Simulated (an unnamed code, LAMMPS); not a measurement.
## Energy and forces of amorphous Cd12Hg24S36 (72 atoms)

Wanted: forces and levels of amorphous Cd12Hg24S36 (72 atoms).

Calculated with the unnamed code; Kohn-Sham DFT, PBE, PAW (set soft_2), plane waves.

## (1) The structure

The cell holds 72 atoms: 12 Cd, 24 Hg and 36 S. Cell: a = 12.348 Å, b = 12.348 Å, c = 12.348 Å, α = 90.0°, β = 90.0°, γ = 90.0°. 72 atoms (12 Cd, 24 Hg, 36 S) placed at random at 6.45 g/cm³, melted at 2500 K for 10 ps at fixed volume with the Stillinger-Weber II-VI potential (Zhou et al., Phys. Rev. B 88, 085309 (2013)). Quenched from 2500 K to 100 K at 300 K/ps and fixed volume, held 5 ps, then minimised at fixed cell.

What the set-up can't give: The quench rate of 300 K/ps is orders of magnitude faster than experiment, which tends to freeze in extra defects. The network of bonds at the start is that of the classical potential that made the cell, and needn't be the one that DFT or experiment would give. Sampling is at Γ alone, for a cell whose shortest periodic width is 12 Å. No spin–orbit coupling is included, so levels derived from the heavy atoms are approximate.

## (2) How the cell was made

A classical potential makes the cell.

This step: classical MD, Stillinger-Weber II-VI potential (Zhou et al., Phys. Rev. B 88, 085309 (2013)) (LAMMPS 22 Jul 2025 - Update 4).

Input file in.lmp:

```
# melt-quench of Cd12Hg24S36
units metal
atom_style atomic
boundary p p p
region box block 0 12.3485 0 12.3485 0 12.3485
create_box 3 box
mass 1 112.4140   # Cd
mass 2 200.5920   # Hg
mass 3 32.0600   # S
create_atoms 1 random 12 76850 NULL overlap 2.14 maxtry 2000
create_atoms 2 random 24 76857 NULL overlap 2.14 maxtry 2000
create_atoms 3 random 36 76864 NULL overlap 2.14 maxtry 2000
pair_style sw
pair_coeff * * CdTeZnSeHgS0.sw Cd Hg S
neigh_modify delay 0 every 1 check yes
thermo_style custom step time temp pe press density
thermo_modify norm yes
timestep 0.001
thermo 100
min_style cg
minimize 1e-4 1e-4 200 2000
reset_timestep 0
velocity all create 2500 76851 mom yes dist gaussian
fix lim all nve/limit 0.05
fix lan all langevin 2500 2500 0.1 76852 zero yes
thermo 500
run 1000 post no
unfix lim
unfix lan
thermo 1666
fix md all nvt temp 2500 2500 0.1
run 10000 post no
unfix md
thermo 800
fix md all nvt temp 2500 100 0.1
run 8000 post no
unfix md
thermo 2500
fix md all nvt temp 100 100 0.1
run 5000 post no
unfix md
thermo 100
min_style cg
minimize 0 1e-3 2000 20000
write_dump all custom glass.dump id type xs ys zs modify sort id
```

Launch:

```sh
lmp -in in.lmp -log none -nocite
```

Numbers of over 12 decimals in the logs are rounded to 6 here.

What it wrote:

```text
LAMMPS (22 Jul 2025 - Update 4)
Created orthogonal box = (0 0 0) to (12.3485 12.3485 12.3485)
Created 12 atoms
Created 24 atoms
Created 36 atoms
   Step          Time           Temp          PotEng         Press         Density
         0   0              0              0.69907958     456512.7       6.4529669
        93   0.093          0             -1.8166809      5891.0252      6.4529669
Minimization stats:
  Stopping criterion = energy tolerance
  Energy initial, next-to-last, final =
     0.699079580339454  -1.81650788488074  -1.81668093626492
[... 34 lines left out ...]
     22500   22.5           100.04113     -1.9483155     -5023.1817      6.4529669
     24000   24             82.619747     -1.9487191     -4080.1407      6.4529669
   Step          Time           Temp          PotEng         Press         Density
     24000   24             82.619747     -1.9487191     -4080.1414      6.4529669
     24065   24.065         82.619747     -1.9609194     -4950.7669      6.4529669
Minimization stats:
  Stopping criterion = force tolerance
  Energy initial, next-to-last, final =
     -1.94871913855537  -1.96091941898984  -1.96091941990386
  Force two-norm initial, final = 3.6739644 0.00097765466
  Iterations, force evaluations = 65 130
```

## (3) Plane-wave single point

The electrons are solved once, with the atoms held.

Input file input.yaml:

```yaml
crystal:
  lattice:
    - [12.3485, 0.0, 0.0]
    - [0.0, 12.3485, 0.0]
    - [0.0, 0.0, 12.3485]
  atoms:
    - { symbol: Cd, position: [0.31916, 0.73567, 0.14604] }
    - { symbol: Cd, position: [0.22652, 0.18674, 0.00933] }
    - { symbol: Cd, position: [0.77753, 0.39932, 0.16362] }
    - { symbol: Cd, position: [0.64148, 0.60578, 0.70552] }
    - { symbol: Cd, position: [0.14983, 0.88759, 0.86432] }
    - { symbol: Cd, position: [0.07185, 0.6889, 0.35009] }
    - { symbol: Cd, position: [0.5207, 0.13782, 0.43587] }
    - { symbol: Cd, position: [0.43153, 0.76342, 0.44655] }
    - { symbol: Cd, position: [0.82834, 0.8689, 0.9107] }
    - { symbol: Cd, position: [0.94115, 0.68263, 0.15741] }
    - { symbol: Cd, position: [0.8907, 0.20429, 0.94816] }
    - { symbol: Cd, position: [0.04304, 0.97367, 0.15961] }
    - { symbol: Hg, position: [0.97132, 0.96817, 0.55222] }
    - { symbol: Hg, position: [0.14736, 0.45611, 0.08964] }
    - { symbol: Hg, position: [0.29568, 0.98041, 0.99459] }
    - { symbol: Hg, position: [0.88216, 0.3422, 0.73173] }
    - { symbol: Hg, position: [0.18944, 0.40589, 0.7367] }
    - { symbol: Hg, position: [0.12818, 0.47702, 0.4169] }
    - { symbol: Hg, position: [0.19465, 0.90058, 0.41028] }
    - { symbol: Hg, position: [0.49159, 0.86602, 0.7507] }
    - { symbol: Hg, position: [0.01478, 0.24948, 0.50566] }
    - { symbol: Hg, position: [0.55721, 0.47935, 0.3747] }
    - { symbol: Hg, position: [0.86403, 0.52511, 0.46638] }
    - { symbol: Hg, position: [0.48619, 0.44247, 0.02796] }
    - { symbol: Hg, position: [0.729, 0.04229, 0.18265] }
    - { symbol: Hg, position: [0.50464, 0.16065, 0.07757] }
    - { symbol: Hg, position: [0.74159, 0.76227, 0.4218] }
    - { symbol: Hg, position: [0.87342, 0.54687, 0.87915] }
    - { symbol: Hg, position: [0.29943, 0.60821, 0.84286] }
    - { symbol: Hg, position: [0.00597, 0.66597, 0.66774] }
    - { symbol: Hg, position: [0.73713, 0.07771, 0.66134] }
    - { symbol: Hg, position: [0.50663, 0.90279, 0.24731] }
    - { symbol: Hg, position: [0.45949, 0.36494, 0.61931] }
    - { symbol: Hg, position: [0.23339, 0.21862, 0.33626] }
    - { symbol: Hg, position: [0.54129, 0.70964, 0.05028] }
    - { symbol: Hg, position: [0.44434, 0.16873, 0.79899] }
    - { symbol: S, position: [0.64038, 0.96993, 0.40154] }
    - { symbol: S, position: [0.59079, 0.64401, 0.50247] }
    - { symbol: S, position: [0.16746, 0.08677, 0.50693] }
    - { symbol: S, position: [0.39514, 0.1105, 0.59695] }
    - { symbol: S, position: [0.61824, 0.53042, 0.17865] }
    - { symbol: S, position: [0.68415, 0.40122, 0.70269] }
    - { symbol: S, position: [0.48694, 0.99847, 0.91968] }
    - { symbol: S, position: [0.7247, 0.22745, 0.064] }
    - { symbol: S, position: [0.35635, 0.43502, 0.34123] }
    - { symbol: S, position: [0.94037, 0.76728, 0.49512] }
    - { symbol: S, position: [0.19138, 0.74162, 0.73157] }
    - { symbol: S, position: [0.57359, 0.31066, 0.89033] }
    - { symbol: S, position: [0.83514, 0.12634, 0.47469] }
    - { symbol: S, position: [0.04042, 0.16584, 0.08636] }
    - { symbol: S, position: [0.29027, 0.66117, 0.3331] }
    - { symbol: S, position: [0.08646, 0.03912, 0.74168] }
    - { symbol: S, position: [0.01672, 0.45823, 0.61444] }
    - { symbol: S, position: [0.81616, 0.72531, 0.75276] }
    - { symbol: S, position: [0.84682, 0.35195, 0.35163] }
    - { symbol: S, position: [0.86554, 0.04913, 0.81928] }
    - { symbol: S, position: [0.00442, 0.83084, 0.01504] }
    - { symbol: S, position: [0.18588, 0.65065, 0.01431] }
    - { symbol: S, position: [0.66381, 0.88218, 0.63262] }
    - { symbol: S, position: [0.88906, 0.94889, 0.30356] }
    - { symbol: S, position: [0.66736, 0.89012, 0.0463] }
    - { symbol: S, position: [0.24918, 0.93033, 0.20537] }
    - { symbol: S, position: [0.40475, 0.11247, 0.25821] }
    - { symbol: S, position: [0.6354, 0.31099, 0.47788] }
    - { symbol: S, position: [0.3351, 0.33391, 0.12311] }
    - { symbol: S, position: [0.4963, 0.67951, 0.84414] }
    - { symbol: S, position: [0.23468, 0.21357, 0.8079] }
    - { symbol: S, position: [0.75039, 0.73239, 0.21457] }
    - { symbol: S, position: [0.33981, 0.87213, 0.59733] }
    - { symbol: S, position: [0.93539, 0.50015, 0.07154] }
    - { symbol: S, position: [0.26229, 0.33238, 0.54602] }
    - { symbol: S, position: [0.07199, 0.33463, 0.2587] }
kpoints:
  mp_grid: { grid: [1, 1, 1] }
hamiltonian:
  xc: pbe
scf:
  occupations: { method: gaussian, width: 0.025 }
output:
  forces: true
  stress: true
  populations: true
  dos:
    method: { smearing: { sigma: 0.15 } }
    de: 0.1
    projected: { site_lists: { Cd: [Cd], Hg: [Hg], S: [S] } }
  eigenvalues: true
  write_density: true
  write_potential: true
  volumetric_format: npy
```

Launch:

```sh
dft run input.yaml --threads 8 --pin off --max-ram 15872MiB --backend cpu --events-out ev --progress --plain --runs-dir out
```

What it wrote:

```text
Engine: dft, aarch64-unknown-linux-gnu
Pseudopotentials: kind: paw
Pseudopotential: Cd, paw, valence charge 20, recommended cutoff 420 eV (normal), Cd.paw
Pseudopotential: Hg, paw, valence charge 20, recommended cutoff 420 eV (normal), Hg.paw
Pseudopotential: S, paw, valence charge 6, recommended cutoff 420 eV (normal), S.paw
[... 5 lines on functional and potentials left out ...]
Crystal: 72 atoms, lattice volume = 1882.967 Å³
Basis set: ecut = 420 eV, 36785 PW (Γ), exchange–correlation on 180×180×180 points (8 copies of the dense FFT grid, shifted against one another)
Bands: 562, of which v1, the nominal top of the filled ones, is band 468 counted from 1 (467 counted from 0)
Symmetry: 1 space group operations
Space group: P1 (ITA 1), of the structure as read, at distance tolerance 1.2e-4 Å
k-points: 1
[... 7 lines on functional and potentials left out ...]
Initial density: superposition of atomic densities (neutral atoms: chi_scale 0, normalization atom), corrected by the library's trained network
Initial wavefunctions: pseudopotential atomic-orbital guess
Functional: x = pbe(κ = 0.804, μ = 0.219515), c = pbe(β = 0.066725)
SCF iter   1: F=—  HF=-463041.280392 eV  |F-HF|=—  |Δ(HF+E_count)|=         —  Δρ=5.64e-3  dr2=1.52e0  ethr=1.77e-3  ⟨swp⟩=6.0  Hψ=1987  notcnv=0  defer=15
preconditioner: auto → LDOS  [insulator: Δε(μ)=0.087 eV  Ē_g=9.834 eV  σ=0.025 eV  W_gap=0.99  n_scr=460 (ndim 8)  ℏωp=21.8 eV  f_vac=0.095  D(μ)=4.32/eV (n_scr^D=6)  ε∞_Penn≈5.9  β→1.0]
SCF iter   2: F=—  HF=-463041.230121 eV  |F-HF|=—  |Δ(HF+E_count)|=   5.03e-2  Δρ=4.46e-3  dr2=1.39e0  ethr=1.63e-4  ⟨swp⟩=2.0  Hψ=953  notcnv=0  defer=85
SCF iter   3: F=—  HF=-463041.128782 eV  |F-HF|=—  |Δ(HF+E_count)|=   1.01e-1  Δρ=1.19e-3  dr2=7.58e-2  ethr=1.48e-4  ⟨swp⟩=2.0  Hψ=777  notcnv=0  defer=85
SCF iter   4: F=—  HF=-463041.122226 eV  |F-HF|=—  |Δ(HF+E_count)|=   6.56e-3  Δρ=3.33e-4  dr2=4.41e-3  ethr=8.09e-6  ⟨swp⟩=2.0  Hψ=564  notcnv=0  defer=85
SCF iter   5: F=—  HF=-463041.121806 eV  |F-HF|=—  |Δ(HF+E_count)|=   4.19e-4  Δρ=1.57e-4  dr2=1.11e-3  ethr=4.71e-7  ⟨swp⟩=2.0  Hψ=791  notcnv=0  defer=85
SCF iter   6: F=—  HF=-463041.121845 eV  |F-HF|=—  |Δ(HF+E_count)|=   3.89e-5  Δρ=8.49e-5  dr2=3.52e-4  ethr=1.19e-7  ⟨swp⟩=2.0  Hψ=762  notcnv=0  defer=85
SCF iter   7: F=—  HF=-463041.121781 eV  |F-HF|=—  |Δ(HF+E_count)|=   6.38e-5  Δρ=4.70e-5  dr2=1.09e-4  ethr=3.77e-8  ⟨swp⟩=2.0  Hψ=585  notcnv=0  defer=85
SCF iter   8: F=—  HF=-463041.121766 eV  |F-HF|=—  |Δ(HF+E_count)|=   1.55e-5  Δρ=2.16e-5  dr2=2.56e-5  ethr=1.16e-8  ⟨swp⟩=2.0  Hψ=585  notcnv=0  defer=85
SCF iter   9: F=—  HF=-463041.127937 eV  |F-HF|=—  |Δ(HF+E_count)|=   6.17e-3  Δρ=1.17e-5  dr2=7.91e-6  ethr=2.74e-9  ⟨swp⟩=2.0  Hψ=563  notcnv=0  defer=85
SCF iter  10: F=—  HF=-463041.127937 eV  |F-HF|=—  |Δ(HF+E_count)|=   5.21e-7  Δρ=6.60e-6  dr2=2.50e-6  ethr=8.45e-10  ⟨swp⟩=2.0  Hψ=582  notcnv=0  defer=85
SCF iter  11: F=—  HF=-463041.127936 eV  |F-HF|=—  |Δ(HF+E_count)|=   2.20e-7  Δρ=3.75e-6  dr2=7.23e-7  ethr=2.67e-10  ⟨swp⟩=2.0  Hψ=582  notcnv=0  defer=85
SCF iter  12: F=—  HF=-463041.127936 eV  |F-HF|=—  |Δ(HF+E_count)|=   6.56e-8  Δρ=1.93e-6  dr2=1.75e-7  ethr=7.72e-11  ⟨swp⟩=2.0  Hψ=695  notcnv=0  defer=85
SCF iter  13: F=-463041.127936 eV  HF=-463041.127936 eV  |F-HF|=3.61e-8  |Δ(HF+E_count)|=   1.53e-8  Δρ=9.77e-7  dr2=4.50e-8  ethr=1.07e-11  ⟨swp⟩=14.0  Hψ=3984  notcnv=0
SCF 1 converged in 13 iterations: F = -463041.127936 eV  dr2 = 4.50e-8
  greatest PAW one-centre occupation: 1.000 electrons in one spin orbital (limit 2), on the Hg atom at site 14 (counted from 0), in its partial waves of l = 0
SCF converged after 13 iterations
Free energy (F): -463041.127936 eV
Harris-Foulkes:  -463041.127936 eV  (|F-HF|=3.61e-8)
Internal energy: -463041.113897 eV  (E = F + TS)
E sigma→0 (E₀):  -463041.120917 eV
Entropy (-TS):   -0.014039 eV (-0.195 meV/atom)
Fermi energy:    7.577565 eV
--- Per-component energies (eV) ---
  E_band       = -18420.006940
  E_kinetic    = 24281.916359
  E_local      = -136920.677688  (includes V_loc(G=0)·N_el)
  E_nonlocal   = 3198.328370
  E_hartree    = 60144.500845
  E_xc         = -10844.907581
  E_vxc        = -12018.173001  (∫ρ·V_xc dr)
  E_paw        = -309275.784944  (= ΣΔE_a)
  E_vpaw       = -17250.433653  (= ΣTr[D̂ρ^β])
  E_aug_tail   = 0.022539  (compensation charges beyond the density's cutoff)
  E_ewald      = -93624.511796
  E_smearing   = -0.014039  (= −TS)
  E_closure    = -0.000000  (closes the sum)
  Σ components = -463041.127936   (vs F -463041.127936, Δ=0.00e0)
--- Forces (eV/Å), atoms counted from 1 ---
  atom   1  Cd     0.04205559     0.23912959    -0.14754785
  atom   2  Cd    -0.46264496     1.21559715     0.01006692
  atom   3  Cd     0.02421227    -0.07796122     0.22945202
  atom   4  Cd     0.07746736     0.00878673     0.08734622
  atom   5  Cd    -1.05996583    -0.26736403    -0.28468794
  atom   6  Cd     0.16392746     0.22341574    -0.10354954
  atom   7  Cd     0.04544328     0.16374814    -0.03066472
  atom   8  Cd    -0.05072868     0.03421967     0.40601261
  atom   9  Cd    -0.12153257    -0.03369269     0.22338376
  atom  10  Cd    -0.11922077     0.54026743    -0.11871296
  atom  11  Cd     0.20810480    -0.16394660    -0.04460193
  atom  12  Cd    -0.30352412    -0.11854305     0.35242581
  atom  13  Hg     0.09917295     0.29790078     0.10047076
  atom  14  Hg     0.62984875     0.12824867     0.45999848
[...]
atom  71  S      0.56759846     0.46656824    -0.05885223
  atom  72  S      0.21866150     0.12256531     0.39270061
  max |Σ_I F_I| component: 2.04e-5 eV/Å
--- Stress (GPa, compression-positive) ---
       -0.457307      -0.395582      -0.146278
       -0.395582      -0.581078      -0.061694
       -0.146278      -0.061694      -0.639199
  P = ⅓ Tr σ = -0.5592 GPa (-5.592 kbar)
--- Band table (eV) ---
  k-point 0: bands = ["-107.3541", "-107.1005", "-107.0275", "-107.0056", [... 546 levels ...], "13.5459", "13.6143", "13.6572", "13.6867", "13.7915", "13.8060", "13.8287", "13.8697", "13.9066", "13.9148", "14.0292", "14.0631"]
--- Löwdin populations: 72 sites ---
  site symbol       q [e]
     0     Cd     18.9218
     1     Cd     18.8701
     2     Cd     18.7547
[...]
71      S      6.5696
  spilling = 0.008048 (of n_electrons = 936.000000)
```

Run time: 28 s. Hardware: 8 threads of Arm Neoverse V2, shared host; peak memory 3 GiB; 3.6 min of CPU time.

In the SCF lines HF is the Harris–Foulkes energy and dr2 the Hartree energy of the density residual, in eV; the loop may stop once dr2 is under the threshold and the program's other checks hold. Hψ counts applications of the Hamiltonian.

Numbers from this run:

```
free energy                             : -463041.1279 eV
free energy per atom                    : -6431.1268 eV/atom
SCF cycles                              : 13
pressure                                : -0.5592 GPa
r.m.s. force component                  : 0.3772 eV/Å
longest force                           : 1.301 eV/Å
Fermi energy                            : 7.578 eV
levels partly filled by over 2 per cent : 2
spilling of the projection              : 0.008048
```

Length of the force by element:

| element | coordination | atoms | mean length of the force (eV/Å) | spread | least | most |
| --- | --- | --- | --- | --- | --- | --- |
| Cd | all | 12 | 0.460 | 0.360 | 0.117 | 1.30 |
| Hg | all | 24 | 0.565 | 0.229 | 0.150 | 1.07 |
| S | all | 36 | 0.642 | 0.282 | 0.179 | 1.09 |

States in the cell by windows of 1 eV, zero at the Fermi level; the larger projections on atomic orbitals stand beside the total:

| from (eV) | to (eV) | total | Hg d | S p | Cd d | Hg s | S s |
| --- | --- | --- | --- | --- | --- | --- | --- |
| -18 | -14 | 0.0 | 0.0 | 0.0 | 0.0 | 0.0 | 0.0 |
| -14 | -13 | 4.4 | 0.1 | 0.0 | 0.0 | 0.5 | 3.6 |
| -13 | -12 | 46.1 | 1.3 | 0.5 | 1.1 | 1.8 | 40.0 |
| -12 | -11 | 21.4 | 0.7 | 0.5 | 0.6 | 0.4 | 18.8 |
| -11 | -9 | 0.0 | 0.0 | 0.0 | 0.0 | 0.0 | 0.0 |
| -9 | -8 | 78.7 | 2.1 | 2.1 | 73.4 | 0.3 | 0.5 |
| -8 | -7 | 53.3 | 10.4 | 2.7 | 38.8 | 0.5 | 0.6 |
| -7 | -6 | 207.5 | 189.2 | 10.6 | 2.7 | 2.3 | 1.6 |
| -6 | -5 | 28.5 | 21.2 | 3.1 | 0.3 | 2.6 | 0.7 |
| -5 | -4 | 35.8 | 4.8 | 16.2 | 0.5 | 9.7 | 1.5 |
| -4 | -3 | 33.4 | 2.3 | 22.1 | 0.4 | 4.3 | 0.9 |
| -3 | -2 | 48.3 | 2.6 | 39.9 | 0.7 | 1.7 | 0.8 |
| -2 | -1 | 50.3 | 2.6 | 42.0 | 0.7 | 1.8 | 0.6 |
| -1 | 0 | 39.8 | 1.3 | 31.9 | 0.3 | 2.8 | 0.6 |
| 0 | 1 | 27.6 | 0.5 | 17.7 | 0.1 | 5.6 | 0.4 |
| 1 | 2 | 19.5 | 0.2 | 8.1 | 0.0 | 6.1 | 0.4 |
| 2 | 3 | 17.8 | 0.1 | 5.5 | 0.0 | 4.3 | 0.4 |
| 3 | 4 | 26.1 | 0.1 | 4.0 | 0.0 | 1.2 | 0.3 |
| 4 | 5 | 32.0 | 0.1 | 2.2 | 0.0 | 0.6 | 0.1 |

The stored curve holds about 647 of the 936 electrons; the rest, give or take the few that broadening carries across the Fermi level, lie in deeper levels below its range.

The levels nearest the highest filled one (over half full), pooled over k-points and spins:

| level less the highest filled one (eV) | occupation |
| --- | --- |
| -0.302 | 2 |
| -0.204 | 2 |
| -0.148 | 2 |
| -0.146 | 2 |
| -0.116 | 2 |
| 0 | 1.76 |
| 0.0418 | 0.237 |
| 0.0855 | 0 |
| 0.135 | 0 |
| 0.152 | 0 |
| 0.270 | 0 |
| 0.340 | 0 |

Valence density in the ac plane at fractional y = 0.882, with atoms of Cd and Hg and S within 0.2 Å of it. It is the smooth field of the valence electrons, not physical close to the nuclei.

Values in e/Å³, 13 rows by 16 columns, each cell a mean:
```
 0  0  1  0  0  0  0  0  0  0  0  0  2  7  1  0
 0  3 15  3  0  0  0  0  0  0  0  0  3  9  1  0
 0  1  3  1  0  0  0  4  4  0  0  0  0  0  0  0
 0  0  0  0  0  0  0  6  6  1  0  0  0  0  0  0
 0  0  0  0  0  1  1  0  0  1  1  1  0  0  0  0
 0  0  0  0  1  1  1  0  0  0  1  1  0  0  0  0
 0  0  1  1  0  0  0  0  0  0  0  0  0  0  0  0
 0  0  5  9  1  0  0  0  0  0  0  0  0  0  0  0
 0  0  1  2  0  0  0  0  1  0  0  0  0  0  1  0
 0  0  0  0  1  0  0  4  8  1  0  0  0  0  0  0
 0  0  0  1  1  0  0  1  3  0  0  0  0  0  0  0
 0  0  0  0  0  0  0  0  0  0  1  1  0  0  0  0
 1  0  0  0  0  0  0  0  0  0  1  1  0  0  0  1
```
Columns run along a (12.3 Å), rows up along c (12.3 Å). Atoms in or near the plane, at fractional coordinates: Cd at (0.15, 0.86), Cd at (0.83, 0.91), Hg at (0.49, 0.75), S at (0.66, 0.63), S at (0.67, 0.05), S at (0.34, 0.60).

(Part 1 of 2 ends here.)

[Logs are printed without paths, hosts, clocks, repeated set-up lines and the standing remarks that a program may print on its own settings, such as how far it seeks lower states.]

[Hosts, paths, dates, database ids (printed as entryN), source tags and the programs' standing remarks are cut or masked in the printed files.]
